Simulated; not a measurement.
# Phonon-limited resistivity of LuH2 (Fm-3m)

Aim: how strongly do electrons couple to phonons in LuH2 (Fm-3m), and what resistivity does that give?

Method: DFT PBEsol, scalar-relativistic, plane waves, PAW; PAW set soft_1.

**Measured values to reproduce.**

For LuH2 (cold-pressed pellets from as-received and ground powders, nearly identical values), “Percolation-induced resistivity drop in cold-pressed LuH2” (2023, arxiv:2304.00558) gives, by specific heat: Sommerfeld coefficient γ (electronic specific-heat coefficient from C/T vs T^2 below 7 K) 2.1 mJ/(mol K²).

This is a report of a sequence of runs, with most program output left out.

## 1. Starting point

Symmetry: Fm-3m, No. 225, cubic system. Conventional cell: a = 5.033 Å, b = 5.033 Å, c = 5.033 Å, α = 90.00°, β = 90.00°, γ = 90.00°. Nearest to Lu lie 8 H at 2.18 Å. Nearest to H lie 4 Lu at 2.18 Å. Farther neighbours are not listed.

## 2. Relaxation

Lattice constant and positions set the bands and the force constants, so the cell is relaxed first.

File input.yaml:

```yaml
crystal:
  lattice:
    - [0.0, 2.5165, 2.5165]
    - [2.5165, 0.0, 2.5165]
    - [2.5165, 2.5165, 0.0]
  atoms:
    - { symbol: Lu, position: [0.0, 0.0, 0.0] }
    - { symbol: H, position: [0.25, 0.25, 0.25] }
    - { symbol: H, position: [0.75, 0.75, 0.75] }
kpoints:
  mp_grid: { grid: [10, 10, 10] }
hamiltonian:
  xc: pbesol
  pseudopotentials: { kind: paw, paw: { folder: soft_1 }, xc_functional: pbe }
scf:
  occupations: { method: gaussian, width: 0.1 }
output:
  forces: true
  stress: true
  eigenvalues: true
  write_density: true
  write_potential: true
  elf: true
  volumetric_format: npy
relax:
  adjacent_minimum: "off"
  f_tol: 0.005
  max_steps: 80
  cell: { stress_tol: 0.05 }
```

Command:

```
> dft run input.yaml --threads 4 --pin off --max-ram 12288MiB --backend cpu --events-out ev --progress --plain --runs-dir out
```

It took 3.8 s on 4 threads of Arm Neoverse V1, shared host; peak memory 0.33 GiB.

The steps of the relaxation:

```
step  energy less that of the first step (eV)  largest force component (eV/Å)  pressure (GPa)  volume (Å³)
   1                                   0.0000                          0.0000           -4.08        31.87
   2                                   0.0572                          0.0000           10.46        27.86
   3                                  -0.0193                          0.0000           -0.53        30.63
   4                                  -0.0197                          0.0000           -0.02        30.47
  5*                                  -0.0187                          0.0000           -0.03        30.47
```

Relaxation steps marked * repeat the geometry before them on a plane-wave basis chosen anew for their cell, so energy and pressure can jump there. Relaxation step 2 was tried and not accepted.

The run keeps the 48 symmetry operations that it works with, so distortions that break them were not tested.

```
conventional cell, symmetrised  before  after  change
                         a (Å)   5.033  4.958  -1.5 %
                         b (Å)   5.033  4.958  -1.5 %
                         c (Å)   5.033  4.958  -1.5 %
              volume (Å³/atom)   10.62  10.16  -4.4 %
```

The relaxed structure:

```xyz
3
Lattice="0.0000 2.4790 2.4790 2.4790 0.0000 2.4790 2.4790 2.4790 0.0000" Properties=species:S:1:pos:R:3 pbc="T T T"
Lu    0.0000    0.0000    0.0000
H     1.2395    1.2395    1.2395
H     3.7185    3.7185    3.7185
```

Numbers from this step:

```
pressure          : -0.02676 GPa
volume per atom   : 10.16 Å³/atom
metallic on mesh  : yes
gap on the k-mesh : 0 eV
```

Valence density in the ac plane of a cell with a along [110], b along [-110] and c along [001] of the cube at fractional y = 0.000, with atoms of Lu and H within 0.2 Å of it. It is the smooth field of the valence electrons, not physical close to the nuclei.

Ten steps, logarithmic in the rise over the least value, from '_' (0 e/Å³) to '@' (40 e/Å³), each cell a mean:
```
@@##--..______::++%%@@##--..______::++%%
**==::__....__..--++**==::__....__..--++
::..__..::::..__..::::..__..::::..__..::
______..::--..____________..::--..______
________......______________......______
________________________________________
________________________________________
________________________________________
________....________________....________
______..::::..____________..::::..______
..____..::--..______..____..::--..______
==::............::--==::............::--
##++::________..==####++::________..==##
@@##==..______::**@@@@##==..______::**@@
```
Columns run along a (7.0 Å), rows up along c (5.0 Å), edges of the conventional cell, whose origin can differ from the input's. Atoms in or near the plane, at fractional coordinates: Lu at (0.00, 0.00), Lu at (0.50, 0.00), H at (0.25, 0.25), H at (0.75, 0.25), H at (0.25, 0.75), H at (0.75, 0.75).

Electrostatic potential energy in the ac plane of a cell with a along [110], b along [-110] and c along [001] of the cube at fractional y = 0.000, with atoms of Lu and H within 0.2 Å of it. With pseudopotentials it is smooth inside the atoms' cores, unlike the true potential.

Ten even steps from '0' (-72 eV) to '9' (17 eV), each cell a mean:
```
02689997400268999740
35799998643579999864
78997789877899778987
99996589999999658999
99998899999999889999
99999999999999999999
99999999999999999999
99999999999999999999
99999999999999999999
99997789999999778999
89996589988999658998
57898898765789889876
13789998521378999852
01589997300158999730
```
Columns run along a (7.0 Å; values clipped at the 3rd and 97th percentile), rows up along c (5.0 Å), edges of the conventional cell, whose origin can differ from the input's. Atoms in or near the plane, at fractional coordinates: Lu at (0.00, 0.00), Lu at (0.50, 0.00), H at (0.25, 0.25), H at (0.75, 0.25), H at (0.25, 0.75), H at (0.75, 0.75).

ELF in the ac plane of a cell with a along [110], b along [-110] and c along [001] of the cube at fractional y = 0.000, with atoms of Lu and H within 0.2 Å of it. It is the smooth field of the valence electrons, not physical close to the nuclei.

Ten even steps from '_' (0.11) to '@' (1.00), each cell a mean:
```
##%%++__..::__::##%%##%%++__..::__::##%%
##**::..**##==..==####**::..**##==..==##
--..__++@@@@%%::..::--..__++@@@@%%::..::
____::%%@@@@@@++________::%%@@@@@@++____
....--##@@@@%%++........--##@@@@%%++....
::::::--++++==::::::::::::--++++==::::::
----::..........::------::..........::--
--::::::::::::::::----::::::::::::::::--
::::::++##%%**==::::::::::++##%%**==::::
____--##@@@@@@++..______--##@@@@@@++..__
____..##@@@@@@==________..##@@@@@@==____
++--..--%%@@**..::++++--..--%%@@**..::++
%%##--..--++....**%%%%##--..--++....**%%
##%%++________::######%%++________::####
```
Columns run along a (7.0 Å), rows up along c (5.0 Å), edges of the conventional cell, whose origin can differ from the input's. Atoms in or near the plane, at fractional coordinates: Lu at (0.00, 0.00), Lu at (0.50, 0.00), H at (0.25, 0.25), H at (0.75, 0.25), H at (0.25, 0.75), H at (0.75, 0.75).

The largest force is now zero by symmetry and the largest stress component 0.027 GPa, small enough for phonons.

## 3. Phonons: q 2×2×2, k 6×6×6

Couplings are defined for a stable lattice alone, so phonons come first.

File input.yaml:

```yaml
crystal:
  lattice:
    - [0.0, 2.4790227639, 2.4790227639]
    - [2.4790227639, 0.0, 2.4790227639]
    - [2.4790227639, 2.4790227639, 0.0]
  atoms:
    - { symbol: Lu, position: [0.0, 0.0, 0.0] }
    - { symbol: H, position: [0.25, 0.25, 0.25] }
    - { symbol: H, position: [0.75, 0.75, 0.75] }
kpoints:
  mp_grid: { grid: [6, 6, 6] }
hamiltonian:
  xc: pbesol
  pseudopotentials: { kind: paw, paw: { folder: soft_1 }, xc_functional: pbe }
scf:
  occupations: { method: methfessel_paxton, width: 0.2 }
output:
  eigenvalues: true
phonons:
  method: dfpt
  qmesh: [2, 2, 2]
  temperatures: { t_max: 1000, t_step: 50 }
  qpath:
    path:
      - [[0.0, 0.0, 0.0], [0.5, 0.0, 0.5], [0.625, 0.25, 0.625]]
      - [[0.375, 0.375, 0.75], [0.0, 0.0, 0.0], [0.5, 0.5, 0.5], [0.5, 0.25, 0.75], [0.5, 0.0, 0.5]]
    npoints: 10
```

The job ended after 7 s (4 threads; peak memory 0.48 GiB).

Numbers from this step:

| Quantity | Value |
| --- | --- |
| zero point energy | 0.4272 eV/cell |
| share of imaginary modes in the plain interpolation between solved wavevectors | 0 |
| highest frequency, solved or plainly interpolated | 1212 cm⁻¹ |
| Debye temperature (second moment) | 1665 K |

Solved on the 2×2×2 mesh alone; all other wavevectors are interpolated. Phonon branches along the path, in cm⁻¹:

```
    point  branch 1  branch 2  branch 3  branch 4  branch 5  branch 6  branch 7  branch 8  branch 9
        Γ         0         0         0       983       983       983      1212      1212      1212
  halfway        85        85       118      1026      1026      1080      1122      1161      1161
        X       118       118       161      1037      1082      1082      1119      1119      1182
  halfway       116       119       157      1038      1079      1081      1117      1118      1176
        U       112       123       145      1041      1075      1081      1112      1116      1162
jump to K       112       123       145      1041      1075      1081      1112      1116      1162
  halfway        78        89       114      1020      1048      1054      1131      1140      1161
        Γ         0         0         0       983       983       983      1212      1212      1212
  halfway        66        66       104      1019      1019      1026      1162      1162      1168
        L        87        87       130      1021      1021      1044      1140      1140      1145
  halfway       101       115       133      1045      1050      1066      1118      1134      1137
        W       111       136       136      1050      1056      1095      1095      1142      1148
  halfway       115       122       153      1040      1072      1084      1111      1125      1170
        X       118       118       161      1037      1082      1082      1119      1119      1182
```

Lowest modes at the softest wavevector of the mesh. Modes at q = (0.000, 0.500, 0.000), with each element's share of the kinetic energy:

```
mode  frequency (cm⁻¹)  Lu %  H %
   1              87.0   100    0
   2              87.0   100    0
   3             129.6   100    0
   4            1021.1     0  100
   5            1021.1     0  100
   6            1044.2     0  100
```

Displacements in mode 1 (87.0 cm⁻¹), the largest set to 1, in the home cell (x, y, z of the real part, then of the imaginary part):
```
Lu1  0.13  1.00  0.87  0.07  0.03 -0.04
H2   0.08  0.61  0.53  0.04  0.02 -0.03
H3  -0.08 -0.61 -0.53 -0.04 -0.02  0.03
```

Displacements in mode 6 (1044.2 cm⁻¹), the largest set to 1, in the home cell:
```
Lu1  0.00  0.00  0.00
H2   1.00 -1.00  1.00
H3  -1.00  1.00 -1.00
```

Among the solved wavevectors the lowest mode, translations apart, is 87 cm⁻¹, so these are real on this k mesh.

## 4. Coupling and resistivity: q 2×2×2, k 6×6×6, scattering 8×8×8

A first run on coarse meshes.

input.yaml: that of step 3 with these lines changed.

```diff
@@ -27 +27,6 @@
     npoints: 10
+  electrical_resistivity:
+    mesh: [8, 8, 8]
+    temperatures: [20.0, 50.0, 77.0, 100.0, 150.0, 200.0, 300.0, 400.0, 600.0, 800.0]
+  superconductivity: { mesh: [8, 8, 8], eliashberg_equations: false }
+  electron_occupations: "off"
```

Wall time 13 s (4 threads); peak memory 0.49 GiB; 43 s of CPU time.

This step gave:

```yaml
resistivity_at_300_k: 11.17 μΩ cm
coupling_constant_lambda: 0.2545
density_of_states_at_the_fermi_level: 0.2907 states/eV a spin and cell
log_mean_phonon_energy_omega_log: 25.92 meV
transport_coupling_constant_lambda_tr: 0.3246, 0.3246, 0.3246 (xx, yy, zz)
drude_plasma_energy: 5.06, 5.06, 5.06 eV (xx, yy, zz)
resistivity_times_mean_free_path: 13.87, 13.87, 13.87 × 10⁻¹⁶ Ω m² (xx, yy, zz)
second_moment_phonon_energy_omega: 71.35 meV
```

Resistivity, by row:

```
T (K)  ρ_xx (μΩ cm)      ρ_yy      ρ_zz  ρ by Ziman's lowest order, mean  ρ by relaxation times, mean  within 2 % of the coarser mesh
   20      0.006134  0.006134  0.006134                          0.01484                      0.00759                              no
   50        0.5391    0.5391    0.5391                           0.7711                       0.5059                              no
   77         1.707     1.707     1.707                            1.956                        1.462                              no
  100         2.764     2.764     2.764                            2.984                        2.311                              no
  150         4.902     4.902     4.902                            5.132                        4.051                              no
  200         6.936     6.936     6.936                            7.234                        5.722                              no
  300         11.17     11.17     11.17                            11.69                        9.229                              no
  400         15.82     15.82     15.82                            16.63                        13.12                              no
  600         25.84     25.84     25.84                             27.2                        21.58                             yes
  800         36.07     36.07     36.07                            37.97                        30.25                             yes
```

Some states were left unconverged by the eigensolver. By its own test the run is not converged in the mesh. λ = 0.255 and 11.2 μΩ cm at 300 K. By the run's own test λ moves by 10 % between its two finest scattering meshes.

## 5. Electron–phonon run: q 2×2×2, k 8×8×8, scattering 12×12×12

The next rung changes the k mesh of the density and its response; the scattering mesh, which samples the Fermi surface.

input.yaml: that of step 4 with these lines changed.

```diff
@@ -10,3 +10,3 @@
 kpoints:
-  mp_grid: { grid: [6, 6, 6] }
+  mp_grid: { grid: [8, 8, 8] }
 hamiltonian:
@@ -28,5 +28,4 @@
   electrical_resistivity:
-    mesh: [8, 8, 8]
+    mesh: [12, 12, 12]
     temperatures: [20.0, 50.0, 77.0, 100.0, 150.0, 200.0, 300.0, 400.0, 600.0, 800.0]
-  superconductivity: { mesh: [8, 8, 8], eliashberg_equations: false }
-  electron_occupations: "off"
+  superconductivity: { mesh: [12, 12, 12] }
```

Elapsed: 23 s, on 4 threads; peak memory 0.55 GiB.

This step gave:

| Item | Value |
| --- | --- |
| zero point energy | 0.4246 eV/cell |
| highest frequency, solved or plainly interpolated | 1183 cm⁻¹ |
| Debye temperature (second moment) | 1656 K |
| resistivity at 300 K | 11.35 μΩ cm |
| coupling constant λ | 0.2579 |
| density of states at the Fermi level | 0.2892 states/eV a spin and cell |
| log mean phonon energy ħω_log | 24.99 meV |
| transport coupling constant λ_tr | 0.3336, 0.3336, 0.3336 (xx, yy, zz) |
| Drude plasma energy | 5.112, 5.112, 5.112 eV (xx, yy, zz) |
| resistivity times mean free path | 13.76, 13.76, 13.76 × 10⁻¹⁶ Ω m² (xx, yy, zz) |
| second-moment phonon energy ħω₂ | 70.36 meV |

Some states were left unconverged by the eigensolver. By its own test the run is not converged in the mesh. λ = 0.258 and 11.3 μΩ cm at 300 K, against 0.255 and 11.2 in the run with q 2×2×2, k 6×6×6, scattering 8×8×8 (+1.3 % and +1.6 %).

## 6. Electron–phonon run: mass of H set to 0.958 u

In the harmonic theory a mass change moves the frequencies and leaves λ of an element unchanged.

input.yaml: that of step 5 with these lines changed.

```diff
@@ -10,3 +10,3 @@
 kpoints:
-  mp_grid: { grid: [8, 8, 8] }
+  mp_grid: { grid: [6, 6, 6] }
 hamiltonian:
@@ -28,4 +28,6 @@
   electrical_resistivity:
-    mesh: [12, 12, 12]
+    mesh: [8, 8, 8]
     temperatures: [20.0, 50.0, 77.0, 100.0, 150.0, 200.0, 300.0, 400.0, 600.0, 800.0]
-  superconductivity: { mesh: [12, 12, 12] }
+  superconductivity: { mesh: [8, 8, 8], eliashberg_equations: false }
+  electron_occupations: "off"
+  masses: [{ species: H, mass: 0.958 }]
```

Elapsed: 13 s, on 4 threads; peak memory 0.49 GiB; 44 s of CPU time.

This step gave:

```yaml
zero_point_energy: 0.4377 eV/cell
highest_frequency_solved_or_plainly_interpolated: 1244 cm⁻¹
debye_temperature_second_moment: 1708 K
resistivity_at_300_k: 11.13 μΩ cm
coupling_constant_lambda: 0.2545
density_of_states_at_the_fermi_level: 0.2907 states/eV a spin and cell
log_mean_phonon_energy_omega_log: 26.1 meV
transport_coupling_constant_lambda_tr: 0.3246, 0.3246, 0.3246 (xx, yy, zz)
drude_plasma_energy: 5.06, 5.06, 5.06 eV (xx, yy, zz)
resistivity_times_mean_free_path: 13.87, 13.87, 13.87 × 10⁻¹⁶ Ω m² (xx, yy, zz)
second_moment_phonon_energy_omega: 73.12 meV
```

Some points of the scattering mesh along the symmetry lines, up to three branches each (those of largest λ), at most 39 rows; the frequencies are those of the scattering step, which can differ from the solved and plainly interpolated ones; single rows converge slowly. Mode couplings:

```
   q1     q2     q3  branch  ħω (meV)     λ_q  half width (meV)
0.375      0  0.375       1     13.56  0.0241           0.00405
0.375      0  0.375       3     18.56     0.1            0.0315
0.375      0  0.375       9     146.4  0.0279             0.547
 0.25   0.25    0.5       1     11.57  0.0194           0.00237
 0.25   0.25    0.5       3     15.45   0.196            0.0428
 0.25   0.25    0.5       6       138  0.0215             0.375
0.125  0.125  0.125       1      4.71  0.0223           4.52e-4
0.125  0.125  0.125       3      7.53  0.0709           0.00367
0.125  0.125  0.125       9     152.5   0.029             0.617
  0.5  0.375  0.625       1     12.53  0.0632           0.00906
  0.5  0.375  0.625       2     14.25  0.0563            0.0104
  0.5  0.375  0.625       3     16.44   0.178            0.0439
  0.5      0    0.5       1      14.6  0.0364           0.00709
  0.5      0    0.5       2      14.6  0.0364           0.00709
  0.5      0    0.5       7     142.3   0.024             0.444
```

Some states were left unconverged by the eigensolver. By its own test the run is not converged in the mesh. λ = 0.255 and 11.1 μΩ cm at 300 K, against 0.255 and 11.2 in the run with q 2×2×2, k 6×6×6, scattering 8×8×8 (+0.0 % and -0.4 %). By the run's own test λ moves by 10 % between its two finest scattering meshes.

[end of part 1 of 2]

[Logs are printed without paths, hosts, clocks, repeated set-up lines and the standing remarks that a program may print on its own settings, such as how far it seeks lower states.]

[Hosts, paths, dates, database ids (printed as entryN), source tags and the programs' standing remarks are cut or masked in the printed files.]
